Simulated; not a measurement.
# Phonon deformation potentials of cubic boron nitride and the Raman shift of a stressed (001) film

Cubic boron nitride films deposited under ion bombardment often carry enough compressive stress to peel off their substrate. A Raman line that moves with strain can measure that stress without contact, once its coefficients are known. Here they are derived for a (001) film from two strained cells, then tested on hydrostatic strain. The first attempt at one coefficient, the shift for each per cent of strain, contains an error; it is left standing until a check exposes it, and then corrected.

## From force constants to two frequencies

At the zone centre the boron and nitrogen sublattices vibrate against each other. With relative displacement $u$ and reduced mass $\mu$, the harmonic equation of motion is

$$\mu\omega^2u_i=\sum_jK_{ij}u_j .$$

The first approximation is to keep only the linear effect of strain on the force constants:

$$\frac{K_{ij}}{\mu}=\omega_0^2\delta_{ij}+\sum_{kl}K^{(1)}_{ijkl}\varepsilon_{kl}.$$

The twofold rotations about the cubic axes remove every component in which an axis label occurs an odd number of times. The threefold rotations and the diagonal mirrors make the remaining ones equal in groups. Three constants are left:

$$p=K^{(1)}_{xxxx},\qquad q=K^{(1)}_{xxyy},\qquad r=K^{(1)}_{xyxy}.$$

The matrix whose eigenvalues are $\omega^2-\omega_0^2$ therefore has diagonal elements $p\varepsilon_{xx}+q(\varepsilon_{yy}+\varepsilon_{zz})$ and off-diagonal elements $2r\varepsilon_{xy}$, with the others found by permuting the axes.

In a (001) film $\varepsilon_{xx}=\varepsilon_{yy}=\varepsilon_t$, $\varepsilon_{zz}=\varepsilon_n$, and there is no shear. The matrix is diagonal, and $r$ does not enter. With $\tilde p=p/\omega_0^2$, $\tilde q=q/\omega_0^2$ and $\Lambda=(\omega^2-\omega_0^2)/\omega_0^2$, the singlet polarised along [001] and the doublet across it obey

$$\Lambda_s=\tilde p\,\varepsilon_n+2\tilde q\,\varepsilon_t,\qquad
\Lambda_d=\tilde q\,\varepsilon_n+(\tilde p+\tilde q)\,\varepsilon_t .$$

Subtracting the two equations isolates $\tilde p-\tilde q$, and the singlet equation then gives $\tilde q$:

$$\tilde p-\tilde q=\frac{\Lambda_s-\Lambda_d}{\varepsilon_n-\varepsilon_t},\qquad
\tilde q=\frac{\Lambda_s-(\tilde p-\tilde q)\varepsilon_n}{\varepsilon_n+2\varepsilon_t}.$$

For hydrostatic strain each diagonal strain is $\mathrm{Tr}\,\varepsilon/3$, so all three modes have $\Lambda=(\tilde p+2\tilde q)\,\mathrm{Tr}\,\varepsilon/3$. Since $\ln\omega=\ln\omega_0+\tfrac12\ln(1+\Lambda)$ and, to first order, $\mathrm{Tr}\,\varepsilon=\Delta V/V$,

$$\gamma=-\frac{d\ln\omega}{d\ln V}=-\frac{\tilde p+2\tilde q}{6}.$$

## The strained cells

The frequencies were computed by linear response in the local density approximation (LDA). Starting structures of one or more of the runs came from the Materials Project. The modes were identified by their polarisation vectors.

| quantity | symbol | value | unit | origin |
| --- | --- | --- | --- | --- |
| frequency of the triplet at rest | $\omega_0$ | 1066.7 | cm⁻¹ | computed [1] |
| cubic lattice constant of the unstrained cell, relaxed with LDA | $a_0$ | 3.5799 | Å | computed [2] |

[1] Computed: unnamed code, plane waves and PAW, LDA, linear response at the zone centre, on cells relaxed at the same level.

[2] Computed: unnamed code, plane waves and PAW, LDA.

Rows under biaxial strain in the (001) plane: singlet polarised along [001], doublet across it (computed: unnamed code, plane waves and PAW, LDA, linear response at the zone centre, on cells relaxed at the same level):

| ε across (%) | ε along (%) | σ (GPa, tension +) | singlet (cm⁻¹) | doublet (cm⁻¹) |
| --- | --- | --- | --- | --- |
| −1.000 | 0.459 | −9.593 | 1081.86 | 1089.55 |
| 1.000 | −0.465 | 8.938 | 1052.03 | 1043.47 |

Taking differences between the rows of opposite strain cancels the terms of even order, apart from a trace left by the slightly unequal normal strains. The changes of $\omega^2$ are

$$\Lambda_s^{(001)}=\frac{1052.03^2-1081.86^2}{1066.7^2}=-0.05594,$$

$$\Lambda_d^{(001)}=\frac{1043.47^2-1089.55^2}{1066.7^2}=-0.08638,$$

and the strain differences, converted from per cent, are

$$\Delta\varepsilon_t=\frac{1.000-(-1.000)}{100}=0.02000,\qquad
\Delta\varepsilon_n=\frac{-0.465-0.459}{100}=-0.009240.$$

## The deformation potentials

$$\tilde p-\tilde q=\frac{-0.05594+0.08638}{-0.009240-0.02000}=-1.04$$

$$\tilde q=\frac{-0.05594-(-1.04)(-0.009240)}{-0.009240+2\times0.02000}
=\frac{-0.06555}{0.03076}=-2.13$$

$$\tilde p=-1.04-2.13=-3.17$$

Both are negative, as expected for bonds that soften when stretched. A given strain along the polarisation acts more strongly than the same strain across it. The prediction for hydrostatic strain is

$$\gamma=-\frac{-3.17+2\times(-2.13)}{6}=1.24.$$

## Shift with stress and with strain

The singlet frequencies and the in-plane stresses give directly

$$\frac{\Delta\omega_s}{\sigma}=\frac{1052.03-1081.86}{8.938-(-9.593)}=-1.61\ \mathrm{cm^{-1}/GPa}.$$

For the shift with strain, the relative change $\Lambda_s^{(001)}$ is multiplied by $\omega_0$ and divided by the strain difference in per cent:

$$\frac{\Delta\omega_s}{\varepsilon_\parallel}=\frac{1066.7\times(-0.05594)}{0.02000\times100}=-29.8\ \mathrm{cm^{-1}\ per\ \%}.$$

The table contradicts this. Its singlet frequencies differ by $1052.03-1081.86=-29.83\ \mathrm{cm^{-1}}$, but over 2 % of strain. The coefficient would require about $-60\ \mathrm{cm^{-1}}$, twice what the rows show.

The factor of two points to the square. $\Lambda$ is a relative change of $\omega^2$, and the last step used it as a relative change of $\omega$. The correct relation is

$$\omega=\omega_0\sqrt{1+\Lambda}\approx\omega_0\left(1+\tfrac12\Lambda\right),\qquad
\Delta\omega=\frac{\Delta(\omega^2)}{2\omega_0},$$

so that

$$\frac{\Delta\omega_s}{\varepsilon_\parallel}=\frac{1066.7\times(-0.05594)}{2\times0.02000\times100}=-14.9\ \mathrm{cm^{-1}\ per\ \%},$$

which agrees with the rows. The earlier results are unaffected: $\gamma$ already contains the half in its denominator of 6, and the stress coefficient was taken from frequencies, not their squares.

## The hydrostatic test

Two cells of changed volume, not used so far, provide the reference.

Volume series either side of rest (computed: unnamed code, plane waves and PAW, LDA, linear response at the zone centre, on cells relaxed at the same level):

| V/V₀ | ω (cm⁻¹) |
| --- | --- |
| 0.98 | 1093.69 |
| 1.02 | 1040.78 |

$$\gamma_{\rm ref}=-\frac{\ln(1040.78/1093.69)}{\ln(1.02/0.98)}=1.24$$

| quantity | by hand | reference | unit | hand value less reference |
| --- | --- | --- | --- | --- |
| mode Grüneisen parameter, against −Δ ln ω/Δ ln V of the two volumes | 1.24 | 1.24 (a) | – | 0 (+0.0 %) |
| frequency at rest, against measurement (context) | 1066.7 | 1054 (b) | cm⁻¹ | +13 (+1.2 %) |
| lattice constant of the unstrained cell, against measurement (context: the zero of strain) | 3.5799 | 3.6152 (c) | Å | −0.035 (−1.0 %) |

(a) Full calculation of the withheld runs, as in [1].

(b) Measured: "Equation of state of cubic boron nitride at high pressures and temperatures" (2007, arXiv:cond-mat/0702656); 300 K; Raman scattering; crystal, direct measurement from earlier study; stated uncertainty 0.0095 %.

(c) Measured: "Equation of state of cubic boron nitride at high pressures and temperatures" (2007, arXiv:cond-mat/0702656); 295 K; single-crystal x-ray diffraction; micron-sized single crystals selected from powder; stated uncertainty 0.0055 %.

The two values of $\gamma$ agree within rounding. Cubic symmetry demands this to first order, and both sides come from the same level of calculation, so the agreement confirms the numerical quality of the runs and not the accuracy of LDA. It also tests only the combination $\tilde p+2\tilde q$; the separate value of $\tilde p-\tilde q$, which governs the splitting in a film, remains untested.

The frequency at rest lies 13 cm⁻¹ above the Raman measurement at 300 K, and this fairly close result rests on a cancellation. The computed lattice constant is 1.0 % short, partly because a static cell lacks zero-point and thermal expansion. That is about 3 % in volume, which through $\gamma$ raises the frequency by roughly 40 cm⁻¹. At the measured lattice constant the computed frequency would thus fall some 25 cm⁻¹ below the measured one. Anharmonic coupling usually lowers a measured line, so it would not explain that deficit; force constants that LDA makes too soft at fixed volume are a conjectured cause.

## Reading a film, and where the law ends

Each GPa of in-plane tension lowers the [001] singlet by 1.61 cm⁻¹, and in the linear law each GPa of compression raises it by the same amount. This is the transverse type of mode, without the macroscopic electric field. Backscattering from the (001) face shows the longitudinal mode instead, which the field raises and whose potentials are somewhat different. The transverse singlet can be reached from a (110) edge, with both light polarisations in the film plane. The coefficient is a computed one and needs calibration on a sample of known strain before it is used to read stress.

The linear law suits strains up to about 1 %, or stresses near 9 GPa. There the singlet shifts by roughly 15 cm⁻¹ either way, slightly more in compression than in tension, and the part quadratic in strain is less than 2 % of the shift. Its share grows in proportion to strain, and at several per cent quadratic terms must be included. Shear strain brings in $r$, and a film of randomly oriented grains needs an average over orientations.

Around room temperature the coefficients can serve if the unstressed reference line is taken at the same temperature; in hot samples thermal expansion and phonon–phonon coupling shift and broaden the line. In grains of a few nanometres, modes away from the zone centre contribute. Under heavy doping, free carriers screen the field and couple to the longitudinal mode, so its shift no longer measures strain alone.

Wall times in the study that this comes from, which may hold more runs than are used here (LDA, BN, 2 atoms, cutoff 420 eV), on shared hosts:

| run | k-mesh | hardware | runs | wall time |
| --- | --- | --- | --- | --- |
| cell relaxation | 10×10×10 | 4 threads of AMD EPYC (Zen 3) | 1 | 3.4 s |
| cell relaxation | 12×12×12 | 4 threads of AMD EPYC (Zen 3) | 18 | 2.4 to 18 s each |
| DFPT phonons | 12×12×12 | 4 threads of AMD EPYC (Zen 3) | 17 | 8.6 to 38 s each |
| cell relaxation | 10×10×10 | 4 threads of Arm Neoverse V2 | 1 | 1 s |
| cell relaxation | 12×12×12 | 4 threads of Arm Neoverse V2 | 2 | 0.74 to 0.92 s each |
| DFPT phonons and Raman tensors | 12×12×12 | 4 threads of Arm Neoverse V2 | 1 | 18 s |
| SCF | 12×12×12 | 4 threads of Arm Neoverse V2 | 9 | 0.33 to 0.4 s each |
| DFPT phonons | 12×12×12 | 4 threads of Arm Neoverse V2 | 9 | 2.9 to 3.4 s each |
